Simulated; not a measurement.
# The interstitial N_i (void) in SiC (P6_3mc) at charge +1, part 2 of 2

Aim: the structure, spin and electronic states of N_i (void) in SiC (P6_3mc) with charge +1. The model is a cell of 108 host atoms with 1 N put in.

Plane-wave PAW DFT, r2SCAN; relaxation and single points of a defect supercell at fixed charge in a uniform background.

So far: The starting structure; Relaxing the atoms, r2SCAN.

### Step 2. Relaxing the atoms, r2SCAN (continued)

Level of this step: plane-wave PAW DFT, r2SCAN; relaxation of all atoms of a defect supercell at fixed charge in a uniform background; PAW set soft_1.

Step by step:

```tsv
step	energy less that of the first step (eV)	largest force component (eV/Å)
1	0.0000	3.1431
2	-3.1004	1.8250
3	-4.6349	1.3451
4	-5.1337	1.1335
5	-5.4406	0.8172
6	-5.6004	0.7223
7	-5.8714	1.0346
8	-6.1889	1.1047
9	-6.3651	2.6307
10	-6.8067	1.9327
11	-7.3573	2.4475
12	-8.2094	3.0229
13	-9.0196	0.6888
14	-9.0130	0.8886
15	-9.1182	0.4596
16	-9.0998	0.7090
17	-9.1298	0.0915
18	-9.1303	0.0514
19	-9.1305	0.0102
```

Relaxation steps 14, 16 were tried and not accepted.

The atoms that moved most (Å, from the sites as typed, ahead of the random displacement, the mean shift of all atoms taken out):

```tsv
atom	dx	dy	dz	length
N109	0.413	-1.413	-0.479	1.548
C8	-0.417	-0.231	-0.374	0.605
Si5	0.086	0.124	0.244	0.287
Si74	-0.245	0.034	-0.109	0.271
Si98	-0.029	-0.176	-0.175	0.250
Si2	0.177	0.094	0.061	0.210
C11	0.094	0.085	0.120	0.175
C106	-0.028	-0.059	-0.113	0.130
```

The largest force component ends at 0.0102 eV/Å, within the tolerance of 0.02 eV/Å. The energy fell by 9.13 eV, counted from the randomly displaced start.

Neighbours of N109 at the end:

```tsv
atom	distance (Å)
C8	1.323
Si5	1.719
Si2	1.774
Si74	2.566
C11	2.570
C56	2.672
Si98	2.679
C44	2.770
```

Among the bonds that opened: C8–Si5 1.89 to 2.59 Å.

Among the atoms that came to bonding distance: Si2–N109 1.77 Å (from 2.37); C8–N109 1.32 Å (from 2.01).

### Step 3. Single point on the relaxed structure

Defect states can disperse in a cell of this size, so the energy is taken again at a 2×2×2 shifted mesh, on the relaxed structure. This run also reports how far each state near the gap is spread.

The sampling is now a 2×2×2 shifted mesh.

Contents of qp1.point/input.yaml:

```yaml
crystal:
  checkpoint: "../qp1.relax.run"
  host: checkpoint
total_charge: 1
basis:
  ecutwfc: 500
  xc_grid: 2
hamiltonian:
  xc: r2scan
  pseudopotentials: { kind: paw, paw: { folder: soft_1 } }
kpoints:
  mp_grid: { grid: [2, 2, 2], shift: [0.5, 0.5, 0.5] }
scf:
  occupations: { method: fermi_dirac, width: 0.01 }
  max_iter: 60
output:
  forces: true
  eigenvalues: true
  charged_corrections:
    epsilon: [7.09, 7.09, 7.35]
    static_epsilon: [10.43, 10.43, 10.95]
    defect_position: [0.111111, 0.222222, 0.437048]
  eigenstates: { localisation: true }
  populations: true
  band_densities: [{ bands: [v1, v1] }, { bands: [c1, c1] }]
  write_density: true
  write_potential: true
  volumetric_format: npy
  elf: true
checkpoint:
  read: "../qp1.relax.run"
  write: "../qp1.point.run"
  compress: false
  write_wavefunctions: false
  write_every: 100000
```

Launch:

```bash
$ dft run input.yaml --threads 4 --pin off --max-ram 15073MiB --backend cpu --events-out ev --progress --plain --runs-dir out
```

Numbers of over 12 decimals in the logs are rounded to 6 here.

What it wrote:

```text
[...]
crystal.checkpoint: the structure is that of <dir>, a `relax` run, at its step 19: its result, under r2scan at a charge of 1 e; 109 atoms read, 0 with a starting moment; crystal.structure_sha256 for this input is
[...]
Crystal: 109 atoms, lattice volume = 1116.095 Å³
Basis set: ecut = 500 eV, 28399 PW (Γ), exchange–correlation on 144×144×240 points (8 copies of the dense FFT grid, shifted against one another)
Bands: 327, of which v1, the nominal top of the filled ones, is band 218 counted from 1 (217 counted from 0)
Symmetry: 1 space group operations
[...]
k-points: 4 of 8 (time reversal used)
[...]
SCF iter   7: F=-48522.886377 eV  HF=-48522.886377 eV  |F-HF|=1.78e-8  |Δ(HF+E_count)|=   2.28e-7  Δρ=2.32e-6  dr2=4.26e-8  dr2_τ=3.55e-9  ethr=2.29e-11  ⟨swp⟩=15.2  Hψ=10261  notcnv=0
SCF 1 converged in 7 iterations: F = -48522.886377 eV  dr2 = 4.26e-8
[...]
SCF converged after 7 iterations
Free energy (F): -48522.886377 eV
[...]
Internal energy: -48522.886377 eV  (E = F + TS)
E sigma→0 (E₀):  -48522.886377 eV
Fermi energy:    10.069350 eV
[...]
--- Forces (eV/Å), atoms counted from 1 ---
  atom   1  Si     0.04464068    -0.02287982     0.02964125
  atom   2  Si    -0.18114682     0.35593560     0.11801648
  [... 2 atoms left out ...]
  atom   5  Si     0.10744418    -0.19915424     0.09534536
  [... 8 atoms left out ...]
  atom  14  Si     0.06526277    -0.03358455     0.06299649
  [... 2 atoms left out ...]
  atom  17  Si     0.05168618     0.01013912     0.02838943
  [... 2 atoms left out ...]
  atom  20  C      0.01826577    -0.09651463    -0.06251313
  [... 2 atoms left out ...]
  atom  23  C     -0.04486245     0.01747444    -0.01530887
  [... 29 atoms left out ...]
  atom  53  Si     0.05533985    -0.01009445    -0.07859409
  [... 2 atoms left out ...]
  atom  56  C      0.07297805    -0.10958468    -0.07309179
  [... 26 atoms left out ...]
  atom  83  C      0.00205337     0.02389476    -0.03611985
  [... 25 atoms left out ...]
  atom 109  N      0.19151076    -0.18237002    -0.26166674
  max |Σ_I F_I| component: 4.42e-2 eV/Å
[...]
F Makov-Payne    = n/a  (the rows are of the electrons' constant alone; dft place-levels tells what screens the charge)
[...]
--- Band table (eV) ---
[...]
[... further k-points left out ...]
--- Löwdin populations: 109 sites ---
  site symbol       q [e]
     0     Si      2.9250
     1     Si      2.8258
  [... 2 atoms left out ...]
     4     Si      2.8319
  [... 8 atoms left out ...]
    13     Si      2.9227
  [... 2 atoms left out ...]
    16     Si      2.9384
  [... 2 atoms left out ...]
    19      C      4.9682
  [... 2 atoms left out ...]
    22      C      4.9657
  [... 29 atoms left out ...]
    52     Si      2.9299
  [... 2 atoms left out ...]
    55      C      4.9628
  [... 26 atoms left out ...]
    82      C      4.9829
  [... 25 atoms left out ...]
   108      N      5.6111
  spilling = 0.010257 (of n_electrons = 436.000000)
--- Band densities, each state counted as filled ---
  window                                       electrons  max residual (eV)  cut levels
  bands: [v1, v1]                               2.000000             2.1e-9           0
  bands: [c1, c1]                               2.000000             2.5e-4           0
```

Elapsed: 3.8 min, on 4 threads of Arm Neoverse V1, shared host; peak memory 8.1 GiB; 15 min of CPU time.

In the SCF lines HF is the Harris–Foulkes energy and dr2 the Hartree energy of the density residual, in eV; the loop may stop once dr2 is under the threshold and the program's other checks hold. Hψ counts applications of the Hamiltonian.

Under r2SCAN at a 2×2×2 shifted mesh the largest force component on this structure is 0.36 eV/Å, so it isn't at rest in these settings.

From eigenstates.tsv, first k-point; energies on the run's zero. The participation number counts the atoms that a state is spread over, of 109; bands count from 0.

```tsv
spin	band	energy (eV)	occupation	participation	largest share on	share
both	212	8.797	2.00	67.7	C35	0.03
both	213	8.954	2.00	68.7	C57	0.03
both	214	9.005	2.00	69.8	C31	0.03
both	215	9.094	2.00	69.9	C91	0.03
both	216	9.191	2.00	73.5	C67	0.02
both	217	9.737	2.00	6.6	N109	0.33
both	218	10.772	0.00	4.5	C8	0.44
both	219	12.150	0.00	71.2	Si98	0.03
both	220	12.356	0.00	100.5	Si64	0.02
both	221	12.549	0.00	85.5	Si5	0.03
both	222	12.654	0.00	90.8	Si27	0.02
```

Under r2SCAN at the first k-point of a 2×2×2 shifted mesh, the highest filled state is spread over 7 of 109 atoms, and the lowest empty one, 1.03 eV above it, is spread over 4 of 109 atoms.

Valence electrons by atom (Löwdin), nearest atoms first, with the excess over far atoms of the same element, which can also hold differences between inequivalent host sites (the log counts sites from 0):

```tsv
atom	distance from the centre (Å)	electrons	excess
N109	1.55	5.611	-
Si17	2.02	2.938	0.006
C20	2.02	4.968	-0.006
Si5	2.04	2.832	-0.101
C56	2.05	4.963	-0.011
Si53	2.08	2.930	-0.003
Si14	2.37	2.923	-0.010
C83	2.39	4.983	0.009
```

Smooth density of the highest filled band in the bc plane at fractional x = 0.111, through the centre, with atoms of Si and C and N within 0.45 Å of it.

Ten steps, logarithmic in the rise over the least value, from '_' (0.00 Å⁻³) to '@' (0.28 Å⁻³), each cell a mean:
```
____________________________________________________
____________________________________________________
____________________________________________________
____________________________________________________
____________________________________________________
____________________________________________________
____________________________________________________
____________________________________________________
____________________________________________________
____________________________________________________
____________________________________________________
..__..::....______________________________________..
++----++++--::..____________________________..::--==
@@%%##%%##++--..__________________________....--++##
@@@@%%@@##++--..______________________........::++##
++----====::..__________________________________..--
____________________________________________________
____________________________________________________
____________________________________________________
____________________________________________________
____________________________________________________
____________________________________________________
____________________________________________________
____________________________________________________
```
Columns run along b (9.2 Å), rows up along c (15.1 Å). Atoms in or near the plane, at fractional coordinates: Si at (0.22, 0.83), Si at (0.22, 0.17), C at (0.22, 0.71), C at (0.22, 0.04), Si at (0.56, 0.83), Si at (0.56, 0.17), C at (0.56, 0.71), C at (0.56, 0.04), Si at (0.89, 0.83), Si at (0.89, 0.17), C at (0.89, 0.71), C at (0.89, 0.04), N at (0.05, 0.40).

Smooth density of the lowest empty band in the bc plane at fractional x = 0.111, through the centre, with atoms of Si and C and N within 0.45 Å of it.

Ten steps, logarithmic in the rise over the least value, from '_' (0.00 Å⁻³) to '@' (0.25 Å⁻³), each cell a mean:
```
____________________________________________________
____________________________________________________
____________________________________________________
____________________________________________________
____________________________________________________
____________________________________________________
____________________________________________________
____________________________________________________
____________________________________________________
__....______________________________________________
..::::..____________________________________________
......______________________________________________
==++==--..______________________________________..--
==++++==::______________________________________..::
++@@@@%%==..______________________________________..
::++++==::__________________________________________
::::::::....__________________________________....::
........__________________________________________..
____________________________________________________
____________________________________________________
____________________________________________________
____________________________________________________
____________________________________________________
____________________________________________________
```
Columns run along b (9.2 Å), rows up along c (15.1 Å). Atoms in or near the plane, at fractional coordinates: Si at (0.22, 0.83), Si at (0.22, 0.17), C at (0.22, 0.71), C at (0.22, 0.04), Si at (0.56, 0.83), Si at (0.56, 0.17), C at (0.56, 0.71), C at (0.56, 0.04), Si at (0.89, 0.83), Si at (0.89, 0.17), C at (0.89, 0.71), C at (0.89, 0.04), N at (0.05, 0.40).

Electrostatic potential energy in the bc plane at fractional x = 0.111, through the centre, with atoms of Si and C and N within 0.45 Å of it. With pseudopotentials it is smooth inside the atoms' cores, unlike the true potential.

Ten even steps from '_' (-30 eV) to '@' (13 eV), each cell a mean:
```
%%####%%@@@@@@@@%%####%%@@@@@@@@@@%%####%%@@@@@@@@@@
@@@@@@@@@@@@@@@@@@@@@@@@@@@@@@@@@@@@@@@@@@@@@@@@@@@@
@@@@@@%%##++++**%%@@@@@@%%**++++##@@@@@@@@##++==**%%
%%@@%%**::--==..**%%@@%%++..==::::##@@@@%%--::==::==
%%@@@@##--::::::**@@@@%%**::::::--%%@@@@%%==::::::++
@@@@@@@@%%****##@@@@@@@@@@##****%%@@@@@@@@%%**++##%%
@@@@@@%%==____--%%@@@@@@%%::____++%%@@@@@@**..__..##
%%####%%**::::++%%##**####==..::**%%####%%##--::--##
%%%%%%%%@@@@@@@@%%%%##%%@@@@@@@@@@%%####%%@@@@@@@@@@
@@@@@@@@@@@@@@@@@@@@@@@@@@@@@@@@@@@@@@@@@@@@@@@@@@@@
%%####%%@@@@@@@@@@%%%%%%@@@@@@@@@@@@%%%%@@@@@@@@@@@@
**====##%%@@@@@@%%##**##%%@@@@@@@@%%****##@@@@@@@@%%
%%####%%@@@@@@@@%%####%%%%@@@@@@@@%%####%%@@@@@@@@@@
##----##@@@@@@@@@@@@@@@@@@@@@@@@@@@@@@@@@@@@@@@@@@@@
**....**@@@@@@@@@@%%%%%%@@@@@@@@@@@@%%%%@@@@@@@@@@@@
%%####%%@@@@@@@@%%##**##%%@@@@@@@@%%##**##@@@@@@@@@@
%%%%%%@@@@@@@@@@%%######%%@@@@@@@@%%####%%@@@@@@@@@@
@@@@@@@@@@@@@@@@@@@@@@@@@@@@@@@@@@@@@@@@@@@@@@@@@@@@
@@%%%%%%##++++**%%@@@@@@%%**++++##@@@@@@@@##++++**%%
%%%%%%**::--==..++%%@@%%++..==::::##%%%%##--::==..==
%%@@@@##--::::::**@@@@%%++::--::--##@@@@%%==::--::++
@@@@@@@@%%**++##@@@@@@@@%%##++**%%@@@@@@@@%%**++##%%
@@@@@@%%==____--%%@@@@@@##::____++%%@@@@@@**..__..##
##**##%%**::::++%%##**####==..::**%%####%%##--..--##
```
Columns run along b (9.2 Å; values clipped at the 3rd and 97th percentile), rows up along c (15.1 Å). Atoms in or near the plane, at fractional coordinates: Si at (0.22, 0.83), Si at (0.22, 0.17), C at (0.22, 0.71), C at (0.22, 0.04), Si at (0.56, 0.83), Si at (0.56, 0.17), C at (0.56, 0.71), C at (0.56, 0.04), Si at (0.89, 0.83), Si at (0.89, 0.17), C at (0.89, 0.71), C at (0.89, 0.04), N at (0.05, 0.40).

From the caveats of place-levels on the r2SCAN run of this state at a 2×2×2 shifted mesh, each cut to its opening words:

- charge +1: the host's ions (past the first shell or, of a walk that freed a part, those that it held) aren't shown at rest: they stand up to 0.263 Å off their sites, 2.86 [...]

### Step 4. Results

| Item | Value |
| --- | --- |
| charge | +1 |
| total moment | none, the run has no spin polarisation |
| energy gained in the first finished relaxation of this state as set up | 9.13 eV, from the start as set up |
| largest displacement from the places given at the start | 1.55 Å |
| neighbours of N109 | C 1.32, Si 1.72, Si 1.77, Si 2.57, C 2.57, C 2.67, Si 2.68 Å |
| correction by place-levels, image charge and alignment (r2SCAN) | 0.22 eV |
| highest filled state at the first k-point | spread over 7 of 109 atoms |
| lowest empty state at the first k-point | 1.03 eV above it, spread over 4 of 109 atoms |

In words: At charge +1 the cell relaxes by 9.13 eV from its start (a figure that depends in part on that start) in its first finished relaxation; after the last one (r2SCAN) atoms stand up to 1.55 Å from the places given at the start; at the first k-point the highest filled state is spread over 7 of 109 atoms and the lowest empty one lies 1.03 eV above it. place-levels (r2SCAN) holds charge +1 at 0 μB, and puts (+1/0) at 0.96 eV above the valence top, with a gap of 2.37 eV. The energy fell by 9.130 eV from the randomly displaced start; against the sites as typed, N109 ends farthest off, by 1.55 Å, once the mean shift is taken out. N109 ends 1.55 Å from where it was put, so the defect's name tells the start alone. Against a neutral run at the same places, place-levels reads the difference in charge as narrow (1.22 Å where it is widest against the cell, wide from 1.39 Å); the carrier so read can be that of either run. Keep in mind: r2SCAN makes the gap too small and tends to spread out bound carriers; force components of up to 0.36 eV/Å remain in a run at the final settings.

[Logs are printed without paths, hosts, clocks, repeated set-up lines and the standing remarks that a program may print on its own settings, such as how far it seeks lower states.]

[Hosts, paths, dates, database ids (printed as entryN), source tags and the programs' standing remarks are cut or masked in the printed files.]

[A defect's name tells the site on which it was built; relaxed atoms can leave that site.]

[For some hosts the program warned that the k-mesh of the response run may be too coarse for force constants and the static dielectric constant; such warnings are not shown here.]
